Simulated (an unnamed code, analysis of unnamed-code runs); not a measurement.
**MgH2 (Pbcn), nudged elastic band: V_H hop (2.6 Å) (q = +1)**

Wanted: path and barrier of a jump of H in MgH2 (Pbcn) at charge +1. The case: V_H hop (2.6 Å), in a cell of 48 host atoms with 1 H taken out.

Calculated with the unnamed code; plane-wave PAW DFT, r2SCAN; nudged elastic band between two relaxed defect structures at fixed charge in a uniform background.

### Step 1. The structure

The cell holds 47 atoms: 16 Mg and 31 H. Cell: a = 8.559 Å, b = 8.559 Å, c = 8.559 Å, α = 116.9°, β = 101.7°, γ = 110.1°. It derives from MgH2 (space group Pbcn). Nearest the centre at fractional (0.320, 0.625, 0.695): H38 at 1.32 Å, Mg6 at 1.49 Å, H24 at 2.25 Å, H25 at 2.25 Å, Mg16 at 2.47 Å, Mg13 at 2.47 Å, H45 at 2.53 Å, H33 at 2.53 Å. The cell carries charge +1.

The cell's shortest repeat is 8.6 Å.

### Step 2. Relaxation of the start point, charge +1

The ends come first: from an unrelaxed start the top is counted from too high an energy, and the barrier comes out too low. Small random displacements break the symmetry of the ideal sites, so that the defect can distort if it gains by it. The charge of +1 is set by the electron count, and a uniform background keeps the cell neutral.

The input, qp1.start/input.yaml:

```yaml
crystal:
  lattice:
    - [-4.47819636, 5.4013991, 4.90197395]
    - [4.47819636, -5.4013991, 4.90197395]
    - [4.47819636, 5.4013991, -4.90197395]
  atoms:
    - { symbol: Mg, position: [0.29202377, 0.125, 0.66702377] }
    - { symbol: Mg, position: [0.29202377, 0.625, 0.16702377] }
    - { symbol: Mg, position: [0.79202377, 0.125, 0.16702377] }
    - { symbol: Mg, position: [0.79202377, 0.625, 0.66702377] }
    - { symbol: Mg, position: [0.45797623, 0.125, 0.33297623] }
    - { symbol: Mg, position: [0.45797623, 0.625, 0.83297623] }
    - { symbol: Mg, position: [0.95797623, 0.125, 0.83297623] }
    - { symbol: Mg, position: [0.95797623, 0.625, 0.33297623] }
    - { symbol: Mg, position: [0.20797623, 0.375, 0.33297623] }
    - { symbol: Mg, position: [0.20797623, 0.875, 0.83297623] }
    - { symbol: Mg, position: [0.70797623, 0.375, 0.83297623] }
    - { symbol: Mg, position: [0.70797623, 0.875, 0.33297623] }
    - { symbol: Mg, position: [0.04202377, 0.375, 0.66702377] }
    - { symbol: Mg, position: [0.04202377, 0.875, 0.16702377] }
    - { symbol: Mg, position: [0.54202377, 0.375, 0.16702377] }
    - { symbol: Mg, position: [0.54202377, 0.875, 0.66702377] }
    - { symbol: H, position: [0.15492721, 0.07388616, 0.8090354] }
    - { symbol: H, position: [0.15492721, 0.57388616, 0.3090354] }
    - { symbol: H, position: [0.65492721, 0.07388616, 0.3090354] }
    - { symbol: H, position: [0.65492721, 0.57388616, 0.8090354] }
    - { symbol: H, position: [0.09507279, 0.40410818, 0.91895895] }
    - { symbol: H, position: [0.09507279, 0.90410818, 0.41895895] }
    - { symbol: H, position: [0.59507279, 0.40410818, 0.41895895] }
    - { symbol: H, position: [0.59507279, 0.90410818, 0.91895895] }
    - { symbol: H, position: [0.26485077, 0.34589182, 0.6909646] }
    - { symbol: H, position: [0.26485077, 0.84589182, 0.1909646] }
    - { symbol: H, position: [0.76485077, 0.34589182, 0.1909646] }
    - { symbol: H, position: [0.76485077, 0.84589182, 0.6909646] }
    - { symbol: H, position: [0.48514923, 0.17611384, 0.58104105] }
    - { symbol: H, position: [0.48514923, 0.67611384, 0.08104105] }
    - { symbol: H, position: [0.98514923, 0.17611384, 0.08104105] }
    - { symbol: H, position: [0.98514923, 0.67611384, 0.58104105] }
    - { symbol: H, position: [0.01485077, 0.32388616, 0.41895895] }
    - { symbol: H, position: [0.01485077, 0.82388616, 0.91895895] }
    - { symbol: H, position: [0.51485077, 0.32388616, 0.91895895] }
    - { symbol: H, position: [0.51485077, 0.82388616, 0.41895895] }
    - { symbol: H, position: [0.23514923, 0.15410818, 0.3090354] }
    - { symbol: H, position: [0.23514923, 0.65410818, 0.8090354] }
    - { symbol: H, position: [0.73514923, 0.15410818, 0.8090354] }
    - { symbol: H, position: [0.73514923, 0.65410818, 0.3090354] }
    - { symbol: H, position: [0.40492721, 0.09589182, 0.08104105] }
    - { symbol: H, position: [0.90492721, 0.09589182, 0.58104105] }
    - { symbol: H, position: [0.90492721, 0.59589182, 0.08104105] }
    - { symbol: H, position: [0.34507279, 0.42611384, 0.1909646] }
    - { symbol: H, position: [0.34507279, 0.92611384, 0.6909646] }
    - { symbol: H, position: [0.84507279, 0.42611384, 0.6909646] }
    - { symbol: H, position: [0.84507279, 0.92611384, 0.1909646] }
total_charge: 1
basis:
  ecutwfc: 500
  xc_grid: 2
hamiltonian:
  xc: r2scan
kpoints:
  mp_grid: { grid: [1, 1, 1] }
scf:
  occupations: { method: fixed }
  max_iter: 80
output:
  forces: true
relax:
  f_tol: 0.02
  max_steps: 70
  random_displacement: { amplitude: 0.03, seed: 6984 }
```

Command:

```console
dft run input.yaml --threads 4 --pin off --max-ram 7536MiB --backend cpu --events-out ev --progress --plain --runs-dir out
```

Numbers of over 12 decimals in the logs are rounded to 6 here.

What it wrote:

```text
[... repeated set-up lines and file paths are left out, and long positions are rounded to six places ...]
The last accepted step is kept in <dir> (removed where the run ends without a failure and the disk answers)
Engine: dft, aarch64-unknown-linux-gnu
Pseudopotentials: kind: paw
Pseudopotential: Mg, paw, valence charge 10, recommended cutoff 500 eV (meta_gga), Mg.paw
Pseudopotential: H, paw, valence charge 1, recommended cutoff 500 eV (meta_gga), H.paw
Functional definition: r2SCAN
  parameter k0 = 0.174
  parameter k1 = 0.065
  parameter a1 = 4.9479
  exchange = r2scan_x(k0 = k0, k1 = k1, a1 = a1)
  correlation = r2scan_c
Crystal: 47 atoms, lattice volume = 474.286 Å³
Basis set: ecut = 500 eV, 12067 PW (Γ), exchange–correlation on 128×128×128 points (8 copies of the dense FFT grid, shifted against one another)
Bands: 142, of which v1, the nominal top of the filled ones, is band 95 counted from 1 (94 counted from 0)
Symmetry: 1 space group operations
k-points: 1
Non-local potential: Mg, projectors of the file, l = 0: 3, l = 1: 2, l = 2: 1
Non-local potential: H, projectors of the file, l = 0: 2, l = 1: 1
PAW form: soft (Blöchl's): semilocal exchange-correlation on the pseudo side does not see the compensation charge
PAW frozen core: Mg, regenerated for the run's functional (the file was generated under x = pbe(κ = 0.804, μ = 0.219515), c = pbe(β = 0.066725))
PAW one-centre angular grid: Mg, 302 points (default); XC on 224 Gauss nodes
PAW one-centre angular grid: H, 302 points (default); XC on 160 Gauss nodes
Initial density: superposition of atomic densities (neutral atoms scaled as one to the charged cell's electrons: chi_scale 0, normalization atom), corrected by the library's trained network
Initial wavefunctions: pseudopotential atomic-orbital guess
Functional: x = r2scan, c = r2scan; τ floored in thin density (d = 2e-4 eV/Å³)
SCF iter   1: F=—  HF=-31330.186002 eV  |F-HF|=—  |Δ(HF+E_count)|=         —  Δρ=1.89e-2  dr2=1.33e0  dr2_τ=7.20e-2  ethr=1.77e-3  ⟨swp⟩=5.0  Hψ=411  notcnv=0  defer=45
preconditioner: auto → Resta (q_TF=auto, 2.342 Å⁻¹)  ε∞=2.4  [insulator: Δε(μ)=2.991 eV  Ē_g=11.509 eV  n_scr=104 (ndim 8)  ℏωp=13.4 eV  f_vac=0.000  ε∞_Penn≈2.4]
SCF iter   2: F=—  HF=-31330.195054 eV  |F-HF|=—  |Δ(HF+E_count)|=   9.05e-3  Δρ=8.51e-3  dr2=3.32e-1  dr2_τ=4.68e-3  ethr=7.01e-4  ⟨swp⟩=3.0  Hψ=252  notcnv=0  defer=43
SCF iter   3: F=—  HF=-31330.194099 eV  |F-HF|=—  |Δ(HF+E_count)|=   9.55e-4  Δρ=1.44e-3  dr2=1.49e-2  dr2_τ=1.97e-4  ethr=1.75e-4  ⟨swp⟩=3.0  Hψ=185  notcnv=0  defer=22
automatic band count: iteration 3 solves 119 bands in place of 142: the levels show a gap, and the empty bands left out lie too high to hold charge; the band table lists the bands solved (type scf.n_extra_bands for more)
SCF iter   4: F=—  HF=-31330.203010 eV  |F-HF|=—  |Δ(HF+E_count)|=   8.91e-3  Δρ=3.50e-4  dr2=9.55e-4  dr2_τ=1.06e-5  ethr=7.83e-6  ⟨swp⟩=3.0  Hψ=185  notcnv=0  defer=22
SCF iter   5: F=—  HF=-31330.204021 eV  |F-HF|=—  |Δ(HF+E_count)|=   1.01e-3  Δρ=5.53e-5  dr2=1.85e-5  dr2_τ=4.37e-7  ethr=5.03e-7  ⟨swp⟩=2.0  Hψ=200  notcnv=0  defer=22
SCF iter   6: F=-31330.204047 eV  HF=-31330.204046 eV  |F-HF|=7.49e-7  |Δ(HF+E_count)|=   2.58e-5  Δρ=1.19e-5  dr2=9.06e-7  dr2_τ=1.16e-8  ethr=5.26e-9  ⟨swp⟩=4.0  Hψ=345  notcnv=0
SCF 1 converged in 6 iterations: F = -31330.204047 eV  dr2 = 9.06e-7
  greatest PAW one-centre occupation: 1.000 electrons in one spin orbital (limit 2), on the Mg atom at site 11 (counted from 0), in its partial waves of l = 0
relax step   1: F+E_penalty+E_count = -31330.20404716 eV  Δ(F+E_penalty+E_count) = +0.000e0 eV  max|allowed force component| = 1.422e0 eV/Å  Δτ_max = 0.0000 Å  (6 SCF iters, dr2 threshold 1.00e-5 eV, accepted)
[... the SCF cycles and remarks between the steps are left out from here to the last step ...]
relax step   2: F+E_penalty+E_count = -31330.94453858 eV  Δ(F+E_penalty+E_count) = -7.405e-1 eV  max|allowed force component| = 2.353e-1 eV/Å  Δτ_max = 0.1948 Å  (6 SCF iters, dr2 threshold 1.00e-4 eV, accepted)
relax step   3: F+E_penalty+E_count = -31331.06253440 eV  Δ(F+E_penalty+E_count) = -1.180e-1 eV  max|allowed force component| = 1.370e-1 eV/Å  Δτ_max = 0.1953 Å  (6 SCF iters, dr2 threshold 3.46e-6 eV, accepted)
relax step   4: F+E_penalty+E_count = -31331.11214363 eV  Δ(F+E_penalty+E_count) = -4.961e-2 eV  max|allowed force component| = 1.085e-2 eV/Å  Δτ_max = 0.0766 Å  (6 SCF iters, dr2 threshold 1.17e-6 eV, accepted)
iter 1 solved again at ethr=4.03e-11 eV; its pass at ethr=3.10e-3 eV (dr2=7.65e-8 eV) is discarded
SCF iter   1: F=—  HF=-31331.112144 eV  |F-HF|=—  |Δ(HF+E_count)|=         —  Δρ=4.17e-6  dr2=7.64e-8  dr2_τ=4.11e-9  ethr=4.03e-11  ⟨swp⟩=1.0  Hψ=262  notcnv=0  defer=17
automatic band count: iteration 1 solves 119 bands in place of 142: the levels show a gap, and the empty bands left out lie too high to hold charge; the band table lists the bands solved (type scf.n_extra_bands for more)
SCF iter   2: F=-31331.112144 eV  HF=-31331.112144 eV  |F-HF|=5.65e-9  |Δ(HF+E_count)|=   4.70e-9  Δρ=2.29e-6  dr2=3.09e-8  dr2_τ=4.11e-10  ethr=4.02e-11  ⟨swp⟩=3.0  Hψ=313  notcnv=0
SCF 5 converged in 2 iterations: F = -31331.112144 eV  dr2 = 3.09e-8
relax step   5: F+E_penalty+E_count = -31331.11214364 eV  Δ(F+E_penalty+E_count) = -9.353e-9 eV  max|allowed force component| = 1.082e-2 eV/Å  Δτ_max = 0.0000 Å  (2 SCF iters, accepted)
SCF converged after 2 iterations
the last check of whether an eigenvalue changes by more than its tolerance under the output density was not made (final_scf_spared)
Free energy (F): -31331.112144 eV
Harris-Foulkes:  -31331.112144 eV  (|F-HF|=5.65e-9)
Internal energy: -31331.112144 eV  (E = F + TS)
E sigma→0 (E₀):  -31331.112144 eV
Fermi energy:    1.983672 eV
--- Per-component energies (eV) ---
  E_band       = -6207.841443
  E_kinetic    = 1652.478300
  E_local      = -27472.977248  (includes V_loc(G=0)·N_el)
  E_nonlocal   = 1572.551357
  E_hartree    = 9864.302679
  E_xc         = -723.586980
  E_vxc        = -1027.778961  (∫ρ·V_xc dr)
  E_paw        = -4757.402714  (= ΣΔE_a)
  E_vpaw       = -716.670960  (= ΣTr[D̂ρ^β])
  E_aug_tail   = -0.014279  (compensation charges beyond the density's cutoff)
  E_vtau       = 55.968377  (kinetic-family band-sum trace: ∫τ·v_τ [+ j·A + Jᵃ·Aᵃ] dr)
  E_ewald      = -11466.043930
  E_core_change = -0.419330  (= ΣΔE_core)
  E_smearing   = -0.000000  (= −TS)
  E_closure    = 0.000000  (closes the sum)
  E_deformation_potential = 10.247562  (in the stress; not in F)
  Σ components = -31331.112144   (vs F -31331.112144, Δ=0.00e0)
--- Forces (eV/Å), atoms counted from 1 ---
  atom   1  Mg     0.00001334    -0.00023268    -0.00013475
  atom   2  Mg    -0.00573582    -0.00204213     0.00625783
  [... 3 atoms left out ...]
  atom   6  Mg    -0.00333028    -0.00962869     0.00259770
  [... 2 atoms left out ...]
  atom   9  Mg     0.00346114     0.00863307    -0.00252598
  atom  10  Mg     0.00231795    -0.00310091    -0.00332696
  [... 2 atoms left out ...]
  atom  13  Mg    -0.00731642     0.00350796    -0.00493485
  [... 2 atoms left out ...]
  atom  16  Mg    -0.00819163     0.00353254    -0.00142363
  [... 7 atoms left out ...]
  atom  24  H      0.00015334    -0.00037016    -0.00538739
  atom  25  H     -0.00228328     0.00076404    -0.00089908
  [... 7 atoms left out ...]
  atom  33  H     -0.00144790     0.00271914     0.00534639
  [... 4 atoms left out ...]
  atom  38  H      0.00507650    -0.00221241    -0.00313128
  [... 6 atoms left out ...]
  atom  45  H      0.00649674     0.00218085     0.00299766
  [... 2 atoms left out ...]
  max |Σ_I F_I| component: 8.18e-4 eV/Å
--- Relaxed structure (5 steps of the walk, 5 accepted, 0 SCFs on fresh bases) ---
  F+E_penalty+E_count = -31331.11214364 eV   max|allowed force component| = 1.082e-2 eV/Å
  atoms:
    - { symbol: Mg, position: [0.291768, 0.126685, 0.665415] }
    - { symbol: Mg, position: [0.291128, 0.628217, 0.179126] }
    [... 3 atoms left out ...]
    - { symbol: Mg, position: [0.467764, 0.626866, 0.866479] }
    [... 2 atoms left out ...]
    - { symbol: Mg, position: [0.176020, 0.334278, 0.290506] }
    - { symbol: Mg, position: [0.209686, 0.876055, 0.833380] }
    [... 2 atoms left out ...]
    - { symbol: Mg, position: [0.045975, 0.380050, 0.664021] }
    [... 2 atoms left out ...]
    - { symbol: Mg, position: [0.559020, 0.917138, 0.684244] }
    [... 7 atoms left out ...]
    - { symbol: H, position: [0.584399, 0.887634, 0.901660] }
    - { symbol: H, position: [0.271236, 0.350750, 0.685358] }
    [... 7 atoms left out ...]
    - { symbol: H, position: [0.010927, 0.313301, 0.408572] }
    [... 4 atoms left out ...]
    - { symbol: H, position: [0.247265, 0.654156, 0.796237] }
    [... 6 atoms left out ...]
    - { symbol: H, position: [0.345729, 0.927048, 0.689307] }
    [... 2 atoms left out ...]
```

It took 15 s on 4 threads of Arm Neoverse V1, shared host; peak memory 0.67 GiB.

The steps of the relaxation:

```
step  energy less that of the first step (eV)  largest force component (eV/Å)
   1                                   0.0000                          1.4220
   2                                  -0.7405                          0.2353
   3                                  -0.8585                          0.1370
   4                                  -0.9081                          0.0109
   5                                  -0.9081                          0.0108
```

The atoms that moved most (Å, from the sites as typed, ahead of the random displacement, the mean shift of all atoms taken out):

```
atom      dx      dy      dz  length
 Mg9  -0.228  -0.181  -0.147   0.326
Mg16   0.191  -0.042   0.207   0.284
 Mg6   0.116   0.225  -0.106   0.274
 H31  -0.076  -0.119  -0.099   0.173
 H30   0.078   0.118  -0.090   0.167
 H38  -0.110  -0.003   0.124   0.166
 H39   0.078   0.029   0.135   0.158
 H18   0.018   0.124  -0.079   0.148
```

Neighbours of H38 at the end:

```
atom  distance (Å)
Mg10         1.931
Mg13         1.943
 Mg6         1.987
 H25         2.429
 H24         2.545
 H32         2.684
 H21         2.776
 H45         2.810
 H33         2.839
 H30         2.855
```

Numbers from this step:

| Item | Value |
| --- | --- |
| free energy | -31331.1121 eV |
| largest move from the ideal geometry of this structure, a common shift of the far atoms taken out | 0.3258 Å |

The relaxation gained 0.908 eV and ended with a largest force component of 0.011 eV/Å.

### Step 3. Relaxation of the end point, charge +1

The end point is relaxed in the same cell and settings, so that the two energies compare.

The input, qp1.end/input.yaml:

```yaml
crystal:
  lattice:
    - [-4.47819636, 5.4013991, 4.90197395]
    - [4.47819636, -5.4013991, 4.90197395]
    - [4.47819636, 5.4013991, -4.90197395]
  atoms:
    - { symbol: Mg, position: [0.29202377, 0.125, 0.66702377] }
    - { symbol: Mg, position: [0.29202377, 0.625, 0.16702377] }
[... 3 atom lines left out ...]
    - { symbol: Mg, position: [0.45797623, 0.625, 0.83297623] }
[... 2 atom lines left out ...]
    - { symbol: Mg, position: [0.20797623, 0.375, 0.33297623] }
    - { symbol: Mg, position: [0.20797623, 0.875, 0.83297623] }
[... 2 atom lines left out ...]
    - { symbol: Mg, position: [0.04202377, 0.375, 0.66702377] }
[... 2 atom lines left out ...]
    - { symbol: Mg, position: [0.54202377, 0.875, 0.66702377] }
[... 3 atom lines left out ...]
    - { symbol: H, position: [0.65492721, 0.57388616, 0.8090354] }
[... 3 atom lines left out ...]
    - { symbol: H, position: [0.59507279, 0.90410818, 0.91895895] }
    - { symbol: H, position: [0.26485077, 0.34589182, 0.6909646] }
[... 4 atom lines left out ...]
    - { symbol: H, position: [0.48514923, 0.67611384, 0.08104105] }
[... 2 atom lines left out ...]
    - { symbol: H, position: [0.01485077, 0.32388616, 0.41895895] }
[... 4 atom lines left out ...]
    - { symbol: H, position: [0.405441, 0.59606, 0.581688] }
[... 6 atom lines left out ...]
    - { symbol: H, position: [0.34507279, 0.92611384, 0.6909646] }
[... 1 atom line left out ...]
    - { symbol: H, position: [0.84507279, 0.92611384, 0.1909646] }
total_charge: 1
basis:
  ecutwfc: 500
  xc_grid: 2
hamiltonian:
  xc: r2scan
kpoints:
  mp_grid: { grid: [1, 1, 1] }
scf:
  occupations: { method: fixed }
  max_iter: 80
output:
  forces: true
relax:
  f_tol: 0.02
  max_steps: 70
  random_displacement: { amplitude: 0.03, seed: 6984 }
```

What it wrote:

```text
[...]
Crystal: 47 atoms, lattice volume = 474.286 Å³
Basis set: ecut = 500 eV, 12067 PW (Γ), exchange–correlation on 128×128×128 points (8 copies of the dense FFT grid, shifted against one another)
Bands: 142, of which v1, the nominal top of the filled ones, is band 95 counted from 1 (94 counted from 0)
Symmetry: 1 space group operations
k-points: 1
[...]
SCF iter   1: F=—  HF=-31330.163940 eV  |F-HF|=—  |Δ(HF+E_count)|=         —  Δρ=1.89e-2  dr2=1.36e0  dr2_τ=7.21e-2  ethr=1.77e-3  ⟨swp⟩=5.0  Hψ=411  notcnv=0  defer=45
[...]
SCF iter   6: F=-31330.172489 eV  HF=-31330.172488 eV  |F-HF|=9.43e-7  |Δ(HF+E_count)|=   3.26e-5  Δρ=1.28e-5  dr2=1.05e-6  dr2_τ=1.31e-8  ethr=5.26e-9  ⟨swp⟩=4.0  Hψ=393  notcnv=0
SCF 1 converged in 6 iterations: F = -31330.172489 eV  dr2 = 1.05e-6
[...]
--- Relaxed structure (5 steps of the walk, 5 accepted, 0 SCFs on fresh bases) ---
  F+E_penalty+E_count = -31331.11210719 eV   max|allowed force component| = 1.247e-2 eV/Å
  atoms:
    - { symbol: Mg, position: [0.295907, 0.132540, 0.661311] }
    - { symbol: Mg, position: [0.284477, 0.619790, 0.164503] }
[...]
- { symbol: Mg, position: [0.489036, 0.622500, 0.840585] }
[...]
- { symbol: Mg, position: [0.207191, 0.373448, 0.333426] }
    - { symbol: Mg, position: [0.206067, 0.915049, 0.841523] }
[...]
- { symbol: Mg, position: [0.016849, 0.332419, 0.641530] }
[...]
- { symbol: Mg, position: [0.533940, 0.869516, 0.665688] }
[...]
- { symbol: H, position: [0.583939, 0.898663, 0.920122] }
    - { symbol: H, position: [0.263477, 0.361665, 0.696276] }
    [... 7 atoms left out ...]
    - { symbol: H, position: [0.011772, 0.322595, 0.418223] }
    [... 4 atoms left out ...]
    - { symbol: H, position: [0.392154, 0.595210, 0.592609] }
    [... 6 atoms left out ...]
    - { symbol: H, position: [0.345039, 0.936008, 0.697268] }
    [... 2 atoms left out ...]
[key lines of the parts left out:]
SCF converged after 2 iterations
Free energy (F): -31331.112107 eV
Fermi energy:    1.983786 eV
```

Elapsed: 16 s, on 4 threads; peak memory 0.66 GiB; 58 s of CPU time.

The steps of the relaxation:

```
step  energy less that of the first step (eV)  largest force component (eV/Å)
   1                                   0.0000                          1.3594
   2                                  -0.7710                          0.2369
   3                                  -0.8766                          0.1287
   4                                  -0.9396                          0.0125
   5                                  -0.9396                          0.0125
```

The atoms that moved most (Å, from the sites as typed, ahead of the random displacement, the mean shift of all atoms taken out):

```
atom      dx      dy      dz  length
Mg10   0.227  -0.179   0.146   0.324
Mg13  -0.191  -0.043  -0.206   0.284
 Mg6  -0.115   0.224   0.104   0.272
 H17   0.075  -0.118   0.098   0.171
 H20  -0.076   0.117   0.088   0.165
 H38   0.106  -0.007  -0.122   0.161
 H42  -0.078   0.030  -0.134   0.158
 H32  -0.019   0.125   0.078   0.148
```

Neighbours of H38 at the end:

```
atom  distance (Å)
 Mg9         1.929
Mg16         1.944
 Mg6         1.987
 H24         2.430
 H25         2.546
 H18         2.683
 H28         2.775
 H33         2.814
 H45         2.840
 H20         2.853
```

Read from the output:

```
free energy                                                                                       : -31331.1121 eV
largest move from the ideal geometry of this structure, a common shift of the far atoms taken out : 0.3246 Å
```

The relaxation gained 0.940 eV and ended with a largest force component of 0.012 eV/Å. The end lies within 1 meV of the start.

[end of part 1 of 4]

[Logs are printed without paths, hosts, clocks, repeated set-up lines and the standing remarks that a program may print on its own settings, such as how far it seeks lower states.]

[Hosts, paths, dates, database ids (printed as entryN), source tags and the programs' standing remarks are cut or masked in the printed files.]
